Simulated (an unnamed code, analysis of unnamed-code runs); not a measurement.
# AlN (P6_3mc): Ge_Al, q = −1, part 2 of 2

Aim: the structure, spin and electronic states of Ge_Al in AlN (P6_3mc) with charge −1. The model is a cell of 72 host atoms with 1 Al taken out and 1 Ge put in.

unnamed code; plane-wave PAW DFT, PBE; relaxation and single points of a defect supercell at fixed charge in a uniform background.

So far. Step 2 (Relaxation, PBE): Among the bonds that opened: N40–Ge34 1.91 to 2.72 Å.

### 3. Single point

Level of this step: plane-wave PAW DFT, PBE; single point of a charged defect supercell on the structure relaxed with PBE; PAW set soft_1 (unnamed code).

The relaxed structure is kept and the sampling changed to a 2×2×2 shifted mesh. This run also reports how far each state near the gap is spread.

The sampling is now a 2×2×2 shifted mesh.

File qm1.point/input.yaml:

```yaml
crystal:
  checkpoint: "../qm1.relax_smeared.run"
  host: checkpoint
total_charge: -1
basis:
  ecutwfc: 420
  xc_grid: 2
hamiltonian:
  xc: pbe
  pseudopotentials: { kind: paw, paw: { folder: soft_1 } }
kpoints:
  mp_grid: { grid: [2, 2, 2], shift: [0.5, 0.5, 0.5] }
scf:
  occupations: { method: fermi_dirac, width: 0.01 }
  max_iter: 80
output:
  forces: true
  eigenvalues: true
  charged_corrections:
    epsilon: [4.49, 4.49, 4.72]
    static_epsilon: [8.15, 8.15, 9.65]
    defect_position: [0.444444, 0.555556, 0.499618]
  eigenstates: { localisation: true }
  populations: true
  band_densities: [{ bands: [v1, v1] }, { bands: [c1, c1] }]
  write_density: true
  write_potential: true
  volumetric_format: npy
checkpoint:
  read: "../qm1.relax_smeared.run"
  write: "../qm1.point.run"
  compress: false
  write_wavefunctions: false
  write_every: 100000
```

Run with:

```console
> dft run input.yaml --threads 4 --pin off --max-ram 7536MiB --backend cpu --events-out ev --progress --plain --runs-dir out
```

Numbers of over 12 decimals in the logs are rounded to 6 here.

Log:

```text
[...]
Warning: the atoms were moved onto the symmetric positions of the space group found under crystal.symmetry.tolerance 1.0e-5 (fractional; [...]
Warning: crystal.symmetry: narrowed to the stabiliser of the k-point mesh — unitary ops 6 → 2; [...]
Warning: checkpoint.read: the run can stay near the saved state's solution: 22 site(s) moved relative to the saved geometry (max |Δs| = 5.204e-6 fractional); [...]
crystal.checkpoint: the structure is that of <dir>, a `relax` run, at its step 14: its result, under pbe at a charge of -1 e; 72 atoms read, 0 with a starting moment; crystal.structure_sha256 for this input is
[...]
Crystal: 72 atoms, lattice volume = 766.132 Å³
Basis set: ecut = 420 eV, 14913 PW (Γ), exchange–correlation on 128×128×144 points (8 copies of the dense FFT grid, shifted against one another)
Bands: 222, of which v1, the nominal top of the filled ones, is band 150 counted from 1 (149 counted from 0)
Symmetry: 2 space group operations
k-points: 3 of 8 (time reversal used)
[...]
iter 1 solved again at ethr=3.92e-5 eV; its pass at ethr=3.10e-3 eV (dr2=1.18e-1 eV) is discarded
[...]
SCF iter   8: F=-37015.784352 eV  HF=-37015.784352 eV  |F-HF|=2.08e-9  |Δ(HF+E_count)|=   8.98e-8  Δρ=1.48e-6  dr2=1.35e-8  ethr=3.33e-11  ⟨swp⟩=11.3  Hψ=4115  notcnv=0
SCF 1 converged in 8 iterations: F = -37015.784352 eV  dr2 = 1.35e-8
[...]
SCF converged after 8 iterations
Free energy (F): -37015.784352 eV
[...]
Internal energy: -37015.784352 eV  (E = F + TS)
E sigma→0 (E₀):  -37015.784352 eV
Fermi energy:    10.619065 eV
[...]
--- Forces (eV/Å), atoms counted from 1 ---
  atom   1  Al     0.00055405     0.01992227     0.07337776
  atom   2  Al     0.01434670     0.01847545     0.08285900
  [... 7 atoms left out ...]
  atom  10  Al     0.02337951     0.00579582     0.08426322
  atom  11  N     -0.07234713    -0.04387591    -0.15248643
  [... 14 atoms left out ...]
  atom  26  Al    -0.01713992     0.01749749     0.08425059
  [... 7 atoms left out ...]
  atom  34  Ge    -0.00169728     0.00097993     0.14487268
  atom  35  N      0.07513909    -0.04338157    -0.15356880
  [... 4 atoms left out ...]
  atom  40  N     -0.00044680     0.00025796    -0.14587625
  [... 1 atom left out ...]
  atom  42  Al     0.00667043    -0.02314516     0.08426322
  atom  43  N      0.00182408     0.08459240    -0.15248643
  [... 14 atoms left out ...]
  atom  58  Al    -0.02372323     0.00609486     0.08425059
  [... 7 atoms left out ...]
  atom  66  Al    -0.00882686    -0.02166233     0.08285900
  [... 6 atoms left out ...]
  max |Σ_I F_I| component: 1.25e-4 eV/Å
[...]
F Makov-Payne    = n/a  (the rows are of the electrons' constant alone; dft place-levels tells what screens the charge)
[...]
--- Band table (eV) ---
[...]
[... further k-points left out ...]
--- Löwdin populations: 72 sites ---
  site symbol       q [e]
     0     Al      1.9312
     1     Al      1.9392
  [... 7 atoms left out ...]
     9     Al      1.9393
    10      N      5.9375
  [... 14 atoms left out ...]
    25     Al      1.9393
  [... 7 atoms left out ...]
    33     Ge     13.4353
    34      N      5.9374
  [... 4 atoms left out ...]
    39      N      6.0572
  [... 1 atom left out ...]
    41     Al      1.9393
    42      N      5.9375
  [... 14 atoms left out ...]
    57     Al      1.9393
  [... 7 atoms left out ...]
    65     Al      1.9392
  [... 6 atoms left out ...]
  spilling = 0.007577 (of n_electrons = 300.000000)
--- Band densities, each state counted as filled ---
  window                                       electrons  max residual (eV)  cut levels
  bands: [v1, v1]                               2.000000             2.9e-9           0
  bands: [c1, c1]                               2.000000             2.0e-4           0
```

It took 41 s on 4 threads of Arm Neoverse V1, shared host; peak memory 2.5 GiB; 2.7 min of CPU time.

Under PBE at a 2×2×2 shifted mesh the largest force component on this structure is 0.15 eV/Å, so it isn't at rest in these settings.

States next to the filling edge at the first k-point, on the run's own zero (eigenstates.tsv). The participation number counts the atoms that a state is spread over, of 72; bands count from 0.

| spin | band | energy (eV) | occupation | participation | largest share on | share |
| --- | --- | --- | --- | --- | --- | --- |
| both | 144 | 6.716 | 2.00 | 38.3 | N39 | 0.07 |
| both | 145 | 6.850 | 2.00 | 17.3 | N40 | 0.13 |
| both | 146 | 6.931 | 2.00 | 12.6 | N36 | 0.23 |
| both | 147 | 6.977 | 2.00 | 11.1 | N40 | 0.20 |
| both | 148 | 7.196 | 2.00 | 13.5 | N40 | 0.20 |
| both | 149 | 9.512 | 2.00 | 6.5 | Ge34 | 0.28 |
| both | 150 | 11.816 | 0.00 | 20.7 | Ge34 | 0.17 |
| both | 151 | 11.987 | 0.00 | 19.0 | Ge34 | 0.18 |
| both | 152 | 12.298 | 0.00 | 60.9 | Ge34 | 0.04 |
| both | 153 | 12.425 | 0.00 | 62.9 | Ge34 | 0.04 |
| both | 154 | 12.508 | 0.00 | 62.6 | Ge34 | 0.03 |

Under PBE at the first k-point of a 2×2×2 shifted mesh, the highest filled state is spread over 7 of 72 atoms, and the lowest empty one, 2.30 eV above it, is spread over 21 of 72 atoms.

Valence electrons by atom (Löwdin), nearest atoms first, with the excess over far atoms of the same element, which can also hold differences between inequivalent host sites (the log counts sites from 0):

| atom | distance from the centre (Å) | electrons | excess |
| --- | --- | --- | --- |
| Ge34 | 0.06 | 13.435 | - |
| N43 | 2.01 | 5.938 | -0.086 |
| N35 | 2.01 | 5.937 | -0.086 |
| N11 | 2.01 | 5.938 | -0.086 |
| N40 | 2.79 | 6.057 | 0.034 |
| Al66 | 3.11 | 1.939 | 0.006 |
| Al58 | 3.12 | 1.939 | 0.006 |
| Al42 | 3.12 | 1.939 | 0.006 |

Smooth density of the highest filled band in the ac plane at fractional y = 0.556, through the centre, with atoms of Al and N and Ge within 0.45 Å of it.

Ten even steps from '_' (-0.25 Å⁻³) to '@' (0.53 Å⁻³), each cell a mean:
```
----------------------------------------------------
----------------------------------------------------
----------------------====--------------------------
--------------------==****==------------------------
--------------------==%%**--------------------------
--------------------==@@##==------------------------
--------------------==##**==------------------------
----------------------------------------------------
----------------------------------------------------
------------------==++++++==------------------------
------------------==++====++==----------------------
----------------------__..==------------------------
----------------------------------------------------
----------------------------------------------------
----------------------------------------------------
----------------------------------------------------
----------------------------------------------------
----------------------------------------------------
----------------------------------------------------
----------------------------------------------------
----------------------------------------------------
----------------------------------------------------
----------------------------------------------------
----------------------------------------------------
```
Columns run along a (9.4 Å), rows up along c (10.0 Å). Atoms in or near the plane, at fractional coordinates: Al at (0.11, 0.50), N at (0.11, 0.19), Al at (0.11, 0.00), N at (0.11, 0.69), Ge at (0.44, 0.51), N at (0.44, 0.18), Al at (0.44, 0.98), N at (0.44, 0.78), Al at (0.78, 0.50), N at (0.78, 0.19), Al at (0.78, 0.00), N at (0.78, 0.69).

Smooth density of the lowest empty band in the ac plane at fractional y = 0.556, through the centre, with atoms of Al and N and Ge within 0.45 Å of it.

Values in units of 1e-2 Å⁻³, 13 rows by 16 columns, each cell a mean:
```
0.1 0.1 0.1 0.0 0.0 0.0 0.0 0.0 0.0 0.0 0.0 0.0 0.0 0.0 0.0 0.0
0.2 0.2 0.1 0.1 0.1 0.1 0.2 0.1 0.1 0.1 0.1 0.1 0.1 0.1 0.1 0.1
0.4 0.1 0.1 0.1 0.1 0.3 1.2 1.3 0.7 0.2 0.1 0.1 0.1 0.2 0.6 0.8
0.3 0.8 1.1 0.1 0.3 0.2 0.2 0.3 0.2 0.3 0.2 0.4 1.2 0.5 0.4 0.6
0.1 1.0 1.0 0.3 1.0 1.2 0.5 0.3 1.1 1.5 0.8 0.3 1.6 0.5 0.1 0.2
0.1 0.1 0.2 0.7 1.4 2.3 1.5 1.2 2.7 2.7 1.6 0.6 0.1 0.1 0.1 0.1
0.1 0.0 0.1 0.3 0.5 1.3 1.5 1.9 1.5 1.3 0.6 0.3 0.1 0.1 0.0 0.0
0.0 0.2 0.4 0.2 0.1 0.2 0.4 0.2 0.2 0.2 0.2 0.4 0.4 0.2 0.0 0.0
0.1 0.1 0.3 0.3 0.2 0.1 0.1 0.1 0.1 0.2 0.3 0.3 0.2 0.1 0.1 0.1
0.1 0.4 0.2 0.1 0.2 0.1 0.1 0.2 0.1 0.1 0.2 0.1 0.4 0.2 0.0 0.1
0.1 1.1 0.7 0.1 0.1 0.0 0.5 0.9 0.2 0.0 0.0 0.2 1.1 0.6 0.0 0.0
0.2 0.2 0.1 0.0 0.0 0.0 0.1 0.1 0.0 0.0 0.0 0.0 0.2 0.1 0.2 0.2
0.3 0.1 0.0 0.0 0.0 0.0 0.1 0.0 0.1 0.0 0.0 0.0 0.0 0.1 0.2 0.2
```
Columns run along a (9.4 Å), rows up along c (10.0 Å). Atoms in or near the plane, at fractional coordinates: Al at (0.11, 0.50), N at (0.11, 0.19), Al at (0.11, 0.00), N at (0.11, 0.69), Ge at (0.44, 0.51), N at (0.44, 0.18), Al at (0.44, 0.98), N at (0.44, 0.78), Al at (0.78, 0.50), N at (0.78, 0.19), Al at (0.78, 0.00), N at (0.78, 0.69).

Electrostatic potential energy in the ac plane at fractional y = 0.556, through the centre, with atoms of Al and N and Ge within 0.45 Å of it. With pseudopotentials it is smooth inside the atoms' cores, unlike the true potential.

Values in eV, 13 rows by 16 columns, each cell a mean:
```
  0  -1  -2   3   9   3   0   6  -3   8   8  -1   0  -3   6   9
  9   7   7   9  10   9   3   0   7   9   9   8   6   8  10  10
  7   9   9   6   2   5 -17 -29  -2   3   3   8   9   9   5   2
  3 -22 -21   4   2   6  -2 -11   5   4   4  -4 -26 -10   3   0
  7 -16 -15   8  10  10  10  10  10  10  10   0 -21  -5   9   9
  4  -2  -2   4  10   6  -6  -8  -1   9   9   0  -1  -1   8  10
 -2   6   5  -1   9   2 -12 -10  -9   7   6  -3   9  -2   4   9
  6  -1  -1   6  10   8   0  -4   4  10   9   3  -2   1   8  10
  9  10  10  10   8   9  10  10  10   9   9  10  10  10   8   7
  5  -4  -1   5  -1   4   5   1   7   1   2   5  -6   2   3  -1
  2 -31 -25   5   4   6 -20 -32  -4   5   5  -5 -33 -17   7   6
  7  -4  -1   8  10  10   2  -5   8  10  10   5  -5   2   9  10
 -2   4   1   1  10   6  -2   0  -1   9   8  -3   6  -2   4   9
```
Columns run along a (9.4 Å; values clipped at the 3rd and 97th percentile), rows up along c (10.0 Å). Atoms in or near the plane, at fractional coordinates: Al at (0.11, 0.50), N at (0.11, 0.19), Al at (0.11, 0.00), N at (0.11, 0.69), Ge at (0.44, 0.51), N at (0.44, 0.18), Al at (0.44, 0.98), N at (0.44, 0.78), Al at (0.78, 0.50), N at (0.78, 0.19), Al at (0.78, 0.00), N at (0.78, 0.69).

### 4. A twin run

The first relaxation is repeated from another random start, with a change in its input.

File qm1.try0/input.yaml:

```yaml
crystal:
  lattice:
    - [3.12975696, 3.0e-08, 0.0]
    - [-1.5648785, 2.71044902, 0.0]
    - [0.0, 0.0, 5.0174033]
  atoms:
    - { symbol: Al, position: [0.66666667, 0.33333333, 0.49923537] }
    - { symbol: Al, position: [0.33333333, 0.66666667, 0.99923537] }
    - { symbol: "N", position: [0.66666667, 0.33333333, 0.88076463] }
    - { symbol: "N", position: [0.33333333, 0.66666667, 0.38076463] }
  supercell: [3, 3, 2]
  defects: [{ substitution: { at: 33, symbol: Ge } }]
total_charge: -1
basis:
  ecutwfc: 420
  xc_grid: 2
hamiltonian:
  xc: pbe
  pseudopotentials: { kind: paw, paw: { folder: soft_1 } }
kpoints:
  mp_grid: { grid: [1, 1, 1] }
scf:
  occupations: { method: cold, width: 0.2 }
  max_iter: 80
output:
  forces: true
  charged_corrections:
    epsilon: [4.49, 4.49, 4.72]
    static_epsilon: [8.15, 8.15, 9.65]
    defect_position: [0.444444, 0.555556, 0.499618]
relax:
  f_tol: 0.01
  max_steps: 40
  random_displacement: { amplitude: 0.05, seed: 6233 }
```

Log:

```text
[...]
Crystal: 72 atoms, lattice volume = 766.132 Å³
Basis set: ecut = 420 eV, 14913 PW (Γ), exchange–correlation on 128×128×144 points (8 copies of the dense FFT grid, shifted against one another)
Bands: 222, of which v1, the nominal top of the filled ones, is band 150 counted from 1 (149 counted from 0)
Symmetry: 1 space group operations
k-points: 1
[...]
SCF iter   1: F=—  HF=-37059.496782 eV  |F-HF|=—  |Δ(HF+E_count)|=         —  Δρ=1.33e-1  dr2=1.66e2  ethr=3.10e-3  ⟨swp⟩=7.0  Hψ=1058  notcnv=0
[...]
SCF iter  10: F=-37010.405218 eV  HF=-37010.405218 eV  |F-HF|=2.74e-8  |Δ(HF+E_count)|=   3.82e-9  S|Δr|=  3.51e-10  Δρ=1.90e-6  dr2=3.46e-8  ethr=1.06e-10  ⟨swp⟩=3.0  Hψ=485  notcnv=0
SCF 1 converged in 10 iterations: F = -37010.405218 eV  dr2 = 3.46e-8
[...]
relax step   1: F+E_penalty+E_count = -37010.40521851 eV  Δ(F+E_penalty+E_count) = +0.000e0 eV  max|allowed force component| = 1.667e0 eV/Å  Δτ_max = 0.0000 Å  (10 SCF iters, dr2 threshold 2.50e-6 eV, accepted)
[...]
relax step   2: F+E_penalty+E_count = -37011.55565626 eV  Δ(F+E_penalty+E_count) = -1.150e0 eV  max|allowed force component| = 1.043e0 eV/Å  Δτ_max = 0.0451 Å  (8 SCF iters, dr2 threshold 1.00e-4 eV, accepted)
[...]
relax step   5: F+E_penalty+E_count = -37012.20444326 eV  Δ(F+E_penalty+E_count) = -3.007e-2 eV  max|allowed force component| = 4.112e-1 eV/Å  Δτ_max = 0.0323 Å  (7 SCF iters, dr2 threshold 6.90e-6 eV, accepted)
[...]
[... 1 atom left out ...]
  atom  13  Al    -0.00550087    -0.00323966    -0.00704763
  [... 19 atoms left out ...]
  atom  33  Al     0.00292892    -0.00196267     0.00696462
  atom  34  Ge    -0.00017273     0.00009288     0.00112933
  atom  35  N     -0.00291943     0.00117430    -0.00608231
  [... 4 atoms left out ...]
  atom  40  N      0.00002430    -0.00081089     0.00501368
  atom  41  Al    -0.00020757     0.00375724     0.00697396
  [... 1 atom left out ...]
  atom  43  N     -0.00010535    -0.00292886    -0.00688300
  [... 1 atom left out ...]
  atom  45  Al    -0.00008054     0.00548840    -0.00815411
  [... 27 atoms left out ...]
  max |Σ_I F_I| component: 4.92e-5 eV/Å
[...]
--- Band table (eV) ---
[...]
--- Relaxed structure (14 steps of the walk, 13 accepted, 0 SCFs on fresh bases) ---
  F+E_penalty+E_count = -37012.76878534 eV   max|allowed force component| = 8.153e-3 eV/Å
  beside F it holds: electron-count term
  atoms:
    - { symbol: Al, position: [0.222025, 0.109801, 0.249484] }
    - { symbol: Al, position: [0.112316, 0.224106, 0.496696] }
    [... 6 atoms left out ...]
    - { symbol: Al, position: [0.223587, 0.444721, 0.237136] }
    [... 1 atom left out ...]
    - { symbol: N, position: [0.214507, 0.440181, 0.426516] }
    [... 1 atom left out ...]
    - { symbol: Al, position: [0.220005, 0.442937, 0.760434] }
    [... 19 atoms left out ...]
    - { symbol: Al, position: [0.555383, 0.444724, 0.237142] }
    - { symbol: Ge, position: [0.444761, 0.555276, 0.505494] }
    - { symbol: N, position: [0.559924, 0.440184, 0.426525] }
    [... 4 atoms left out ...]
    - { symbol: N, position: [0.444806, 0.555356, 0.776795] }
    - { symbol: Al, position: [0.555377, 0.776501, 0.237161] }
    [... 1 atom left out ...]
    - { symbol: N, position: [0.559900, 0.785546, 0.426557] }
    [... 1 atom left out ...]
    - { symbol: Al, position: [0.557202, 0.780151, 0.760462] }
    [... 27 atoms left out ...]
[key lines of the parts left out:]
SCF converged after 6 iterations
Free energy (F): -37012.768785 eV
Fermi energy:    10.480470 eV
```

Elapsed: 56 s, on 4 threads; peak memory 0.87 GiB.

What was changed: wide smearing. The energy stays within 0.1 meV, so this change doesn't matter here.

From the caveats of place-levels on the PBE run of this state at a 2×2×2 shifted mesh, each cut to its opening words:

- charge −1: it parts from the run at its places by a charge that spreads by about 1.9 Å along one vector (1.7 Å or more is wide), by its potential at epsilon [4.49, 4.49, [...]
- charge −1: its displacements don't fall off away from the defect: farther atoms stand 0.033 Å off the host's places

### 5. What came out

```json
{
 "charge": "−1",
 "total moment": "none, the run has no spin polarisation",
 "energy gained in the first finished relaxation of this state as set up": "2.67 eV, from the randomly displaced start",
 "largest displacement from the ideal sites": "0.87 Å",
 "neighbours of Ge34": "N 2.03, N 2.03, N 2.03, N 2.72, Al 3.12, Al 3.12, Al 3.12, Al 3.12, Al 3.12, Al 3.12, Al 3.14, Al 3.14, Al 3.14 Å",
 "move of Ge34 off its site": "0.06 Å",
 "highest filled state at the first k-point": "spread over 7 of 72 atoms",
 "lowest empty state at the first k-point": "2.30 eV above it, spread over 21 of 72 atoms"
}
```

At charge −1 the cell relaxes by 2.67 eV from its start (a figure that depends in part on that start) in its first finished relaxation; after the last one (PBE) atoms stand up to 0.87 Å from the ideal sites; at the first k-point the highest filled state is spread over 7 of 72 atoms and the lowest empty one lies 2.30 eV above it. place-levels (PBE) holds charge −1 at 0 μB. The energy fell by 2.670 eV from the randomly displaced start; against the sites as typed, N40 ends farthest off, by 0.87 Å, once the mean shift is taken out. Against a neutral run at the same places, place-levels reads the difference in charge as wide (1.90 Å where it is widest against the cell, wide from 1.74 Å); the carrier so read can be that of either run. What this leaves open: PBE makes the gap too small and tends to spread out bound carriers; force components of up to 0.15 eV/Å remain in a run at the final settings.

[Logs are printed without paths, hosts, clocks, repeated set-up lines and the standing remarks that a program may print on its own settings, such as how far it seeks lower states.]

[Hosts, paths, dates, database ids (printed as entryN), source tags and the programs' standing remarks are cut or masked in the printed files.]

[A defect's name tells the site on which it was built; relaxed atoms can leave that site.]

[For some hosts the program warned that the k-mesh of the response run may be too coarse for force constants and the static dielectric constant; such warnings are not shown here.]
